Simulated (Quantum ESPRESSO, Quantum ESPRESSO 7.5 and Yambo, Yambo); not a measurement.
## Excitons of KCl (Sylvite): kernels and approximations

Wanted: excitons and ε₂ of KCl (Sylvite), with cost.

Program: Quantum ESPRESSO 7.5 and Yambo 5.3.0. Level of theory: PBE and many-body steps on it, plane waves. Results are calculated unless marked as measured.

## 1. Set-up

It takes space group Fm-3m (No. 225, cubic). The conventional cell has a = 6.293 Å, b = 6.293 Å, c = 6.293 Å, α = 90.00°, β = 90.00°, γ = 90.00°. Nearest to K lie 6 Cl at 3.15 Å. Cl has 6 K at 3.15 Å nearest. Farther neighbours and most contacts between anions are not listed.

Structure file:

```cif
data_structure
_symmetry_space_group_name_H-M 'P 1'
_symmetry_Int_Tables_number 1
_cell_length_a 4.4498
_cell_length_b 4.4498
_cell_length_c 4.4498
_cell_angle_alpha 60.000
_cell_angle_beta 60.000
_cell_angle_gamma 60.000
_cell_volume 62.30
loop_
_atom_site_label
_atom_site_type_symbol
_atom_site_fract_x
_atom_site_fract_y
_atom_site_fract_z
_atom_site_occupancy
K1 K 0.00000 0.00000 0.00000 1
Cl2 Cl 0.50000 0.50000 0.50000 1
```

The cell and positions come from the Crystallography Open Database and are kept as given unless a step says otherwise.

## 2. Empty states on the mesh, 4×4×4 mesh, 149 bands

This step: Quantum ESPRESSO 7.5; DFT, PBE, plane waves, norm-conserving pseudopotentials.

The sums over transitions need many empty states on a uniform mesh; this step solves for them.

Input file pw.in:

```
&control
  calculation = 'nscf'
  prefix = 'x'
  outdir = 'o'
  pseudo_dir = 'pseudo'
/
&system
  ibrav = 0
  nat = 2
  ntyp = 2
  ecutwfc = 66.0
  nbnd = 149
  force_symmorphic = .true.
/
&electrons
  conv_thr = 1e-9
  electron_maxstep = 80
  diago_full_acc = .true.
  diago_thr_init = 5e-6
/
ATOMIC_SPECIES
  K 39.098 K.upf
  Cl 35.45 Cl.upf
CELL_PARAMETERS angstrom
  -0.0000000000 3.1464700000 3.1464700000
  3.1464700000 0.0000000000 3.1464700000
  3.1464700000 3.1464700000 -0.0000000000
ATOMIC_POSITIONS crystal
  K 0.0000000000 0.0000000000 0.0000000000
  Cl 0.5000000000 0.5000000000 0.5000000000
K_POINTS automatic
  4 4 4 0 0 0
```

Launch:

```sh
$ OMP_NUM_THREADS=1 mpirun -n 4 pw.x -nk 4 -in pw.in > pw.out
```

Log:

```text
Program PWSCF v.7.5 starts

     This program is part of the open-source Quantum ESPRESSO suite
     for quantum simulation of materials; please cite
         "P. Giannozzi et al., J. Phys.:Condens. Matter 21 395502 (2009);
         "P. Giannozzi et al., J. Phys.:Condens. Matter 29 465901 (2017);
         "P. Giannozzi et al., J. Chem. Phys. 152 154105 (2020);
     in publications or presentations arising from this work. More details at

     Atomic positions and unit cell read from directory:
     o/x.save/

     Message from routine setup:
[...]
55.3085  56.2237  56.2237  56.2615  60.4230  60.4230  60.9455  60.9455
     [... 7 further rows ...]
    89.8879  89.9988  91.0443  91.0443  91.3406  91.3406  93.0254  93.7692
    94.5608  94.6056  94.6710  94.6710  95.4382

          k = 0.3536 0.0000 0.0000 (  3831 PWs)   bands (ev):

     [... further k-points ...]

     highest occupied, lowest unoccupied level (ev):     0.9045    6.0941

     XML data file, pseudopotentials, collected wavefunctions

=------------------------------------------------------------------------------=
   JOB DONE.
=------------------------------------------------------------------------------=
```

It took 14 s on 4 MPI ranks of Arm Neoverse V1, shared host; peak memory 0.39 GiB.

This step gave:

| Quantity | Value |
| --- | --- |
| gap | 5.190 eV |
| k of the valence top | 0, 0, 0 |
| k of the conduction bottom | 0, 0, 0 |
| least direct gap | 5.190 eV |
| k points computed | 8 |
| lowest point of the top converged band, above the valence top | 94.1735 eV |

On this mesh the gap is 5.190 eV.

The density comes from a self-consistent run that is not shown.

## 3. Conversion and set-up

This step: Yambo 5.3.0; conversion and set-up on PBE, plane waves, norm-conserving pseudopotentials.

The states are converted to the many-body program's format and the q mesh is built.

Launch:

```sh
$ (cd o/x.save; p2y > p2y.log; mv SAVE ../..); yambo > setup.log
```

Log:

```text
 Yambo, version 5.3.0

 [02] CORE Variables Setup
 =========================

  [02.01] Unit cells
  ==================

  Cell kind             :  FCC
  Atoms in the cell     :  K  Cl
  number of K  atoms    :  1
  number of Cl atoms    :  1

  List of atomic masses
  Mass of K     :  39.09800
  Mass of Cl    :  35.45000

  List of atomic coordinates    : [cc]
  K1       :  0.000000  0.000000  0.000000  order 1
  Cl1       :  5.945967  5.945967  5.945967  order 2

  Alat factors          :  5.945967  5.945967  5.945967 [a.u.]
  Direct lattice volume :  420.4336 [a.u.]
[...]
==========================================

 IBZ Q-points                                      :   8
 BZ  Q-points                                      :   64

 K/Q-points units:
 rlu = crystal or reduced units; cc = cartesian coordinates; iku = interal k-units

 Q [1]          [rlu]:  0.000000  0.000000  0.000000
 Q [2]          [rlu]: -0.15791E-17 -0.15791E-17  0.25000
 Q [3]          [rlu]:  0.17883E-18  0.17883E-18 -0.50000
[...]
Q [7]          [rlu]:  0.10257E-16 -0.50000     -0.50000
 Q [8]          [rlu]:  0.250000 -0.500000 -0.250000

  [03.01] X indexes
  =================

   [03.01.01] Sigma indexes
   ========================

 [06] Game Over & Game summary
```

## 4. Screening and self-energy, 4×4×4 mesh, 149 bands, screening to 163.3 eV

Now the one-shot GW correction: screening in the RPA, then the self-energy of the levels asked for.

This step: G0W0 on PBE, plane waves, norm-conserving pseudopotentials.

Input file gw1.in:

```
HF_and_locXC
gw0
dyson
ppa
em1d
rim_cut
RandQpts= 1000000
RandGvec= 1 RL
EXXRLvcs= 66 Ry
VXCRLvcs= 264 Ry
Chimod= "HARTREE"
% BndsRnXp
 1 | 149 |
%
NGsBlkXp= 12 Ry
% LongDrXp
 1 | 1 | 1 |
%
% GbndRnge
 1 | 149 |
%
DysSolver= "n"
ExtendOut
PPAPntXp= 27.21138 eV
% QPkrange
 1 | 1 | 7 | 10 |
%
```

Launch:

```sh
$ OMP_NUM_THREADS=1 mpirun -n 4 yambo -F gw1.in -J gw1 -C gw1 > gw1.log
```

Log:

```text
 Yambo, version 5.3.0

 [02] CORE Variables Setup
 =========================

  [... cell, symmetries and grids as in the set-up ...]

  [02.05] Energies & Occupations
  ==============================

  [X] === General ===
  [X] Electronic Temperature                        :  0.000000  0.000000 [eV K]
  [X] Bosonic    Temperature                        :  0.000000  0.000000 [eV K]
  [X] Finite Temperature mode                       : no
  [X] El. density                                   :  0.25681E+24 [cm-3]
[...]
Sx RL components                                 :   3943

   QP @ state[ 1 ] K range                          :  1  1
   QP @ state[ 1 ] b range                          :   7  10
   GF energies kind                                 : Perdew, Burke & Ernzerhof(X)+Perdew, Burke & Ernzerhof(C)
   GF WF`s kind                                     : Perdew, Burke & Ernzerhof(X)+Perdew, Burke & Ernzerhof(C)
   Xs energies kind                                 : Perdew, Burke & Ernzerhof(X)+Perdew, Burke & Ernzerhof(C)
   Xs WF`s kind                                     : Perdew, Burke & Ernzerhof(X)+Perdew, Burke & Ernzerhof(C)

 [11] Game Over & Game summary
```

This step gave:

```yaml
g0w0_gap_on_the_points_computed: 8.079 eV
starting_gap_on_the_mesh: 5.190 eV
k_of_the_valence_top: 0, 0, 0
k_of_the_conduction_bottom: 0, 0, 0
least_direct_g0w0_gap_on_the_computed_points: 8.079 eV
```

The gap on the mesh goes from 5.19 eV to 8.08 eV, a correction of +2.89 eV.

The gap opens by 2.889 eV; the next steps shift the empty bands rigidly by 2.889 eV.

## 5. Empty states on the mesh, 4×4×4 mesh, 22 bands

This step: Quantum ESPRESSO 7.5; DFT, PBE, plane waves, norm-conserving pseudopotentials.

pw.in, as its differences from that of step 2:

```diff
@@ -11,3 +11,3 @@
   ecutwfc = 66.0
-  nbnd = 149
+  nbnd = 22
   force_symmorphic = .true.
```

Launch:

```sh
$ OMP_NUM_THREADS=1 mpirun -n 4 pw.x -nk 4 -in pw.in > pw.out
```

Log:

```text
[banner, memory and clock lines left out]
Program PWSCF v.7.5 starts

     Atomic positions and unit cell read from directory:
     o/x.save/

     Message from routine setup:
     using ibrav=0 with symmetry is DISCOURAGED, use correct ibrav instead

     G-vector sticks info

     bravais-lattice index     =            0
     lattice parameter (alat)  =       8.4089  a.u.
     unit-cell volume          =     420.4336 (a.u.)^3
     number of atoms/cell      =            2
     number of atomic types    =            2
     number of electrons       =        16.00
[...]
-26.2858 -11.3122  -9.7560  -9.7560  -9.6255   0.3190   0.7363   0.7363
     7.3499   9.0630  10.0164  10.0164  10.9154  10.9154  14.3962  15.1801
    15.1801  16.2299  16.9271  16.9271  18.4955  20.6140

          k =-0.3536-0.3536 0.3536 (  3798 PWs)   bands (ev):

   -26.2805 -11.3987  -9.7606  -9.7606  -9.5114  -0.1473   0.5796   0.5796
     8.4870   9.5075  11.4054  11.4054  12.2360  12.2360  12.8560  12.8560
    13.0340  15.5852  15.5852  15.9505  18.8055  21.0644

          k = 0.3536 0.0000 0.0000 (  3831 PWs)   bands (ev):

     [... further k-points ...]

     highest occupied, lowest unoccupied level (ev):     0.9045    6.0941

     XML data file, pseudopotentials, collected wavefunctions
```

The job ended after 2.5 s (4 MPI ranks; peak memory 0.23 GiB).

Numbers from this step:

* gap: 5.190 eV
* k of the valence top: 0, 0, 0
* k of the conduction bottom: 0, 0, 0
* least direct gap: 5.190 eV
* k points computed: 8
* lowest point of the top converged band, above the valence top: 18.24 eV

On this mesh the gap is 5.190 eV.

## 6. Conversion and set-up

This step: Yambo 5.3.0; conversion and set-up on PBE, plane waves, norm-conserving pseudopotentials.

Launch:

```sh
$ (cd o/x.save; p2y > p2y.log; mv SAVE ../..); yambo > setup.log
```

Log:

```text
 Yambo, version 5.3.0

 [02] CORE Variables Setup
 =========================

  [02.01] Unit cells
  ==================

  Cell kind             :  FCC
  Atoms in the cell     :  K  Cl
  number of K  atoms    :  1
  number of Cl atoms    :  1

  List of atomic masses
  Mass of K     :  39.09800
  Mass of Cl    :  35.45000

  List of atomic coordinates    : [cc]
  K1       :  0.000000  0.000000  0.000000  order 1
  Cl1       :  5.945967  5.945967  5.945967  order 2

  Alat factors          :  5.945967  5.945967  5.945967 [a.u.]
  Direct lattice volume :  420.4336 [a.u.]
[...]
==========================================

 IBZ Q-points                                      :   8
 BZ  Q-points                                      :   64

 K/Q-points units:
 rlu = crystal or reduced units; cc = cartesian coordinates; iku = interal k-units

 Q [1]          [rlu]:  0.000000  0.000000  0.000000
 Q [2]          [rlu]: -0.15791E-17 -0.15791E-17  0.25000
 Q [3]          [rlu]:  0.17883E-18  0.17883E-18 -0.50000
[...]
Q [7]          [rlu]:  0.10257E-16 -0.50000     -0.50000
 Q [8]          [rlu]:  0.250000 -0.500000 -0.250000

  [03.01] X indexes
  =================

   [03.01.01] Sigma indexes
   ========================

 [06] Game Over & Game summary
```

(Part 1 of 4 ends here.)

[Paths, hosts, dates, memory and timing lines, banners, echoed tables and standing remarks are left out of the program output.]

[Logs are printed without paths, hosts, clocks, repeated set-up lines and the standing remarks that a program may print on its own settings, such as how far it seeks lower states.]

[Runs of the session that timed out or met a known fault of the program may be left out.]

[Hosts, paths, dates, database ids (printed as entryN), source tags and the programs' standing remarks are cut or masked in the printed files.]
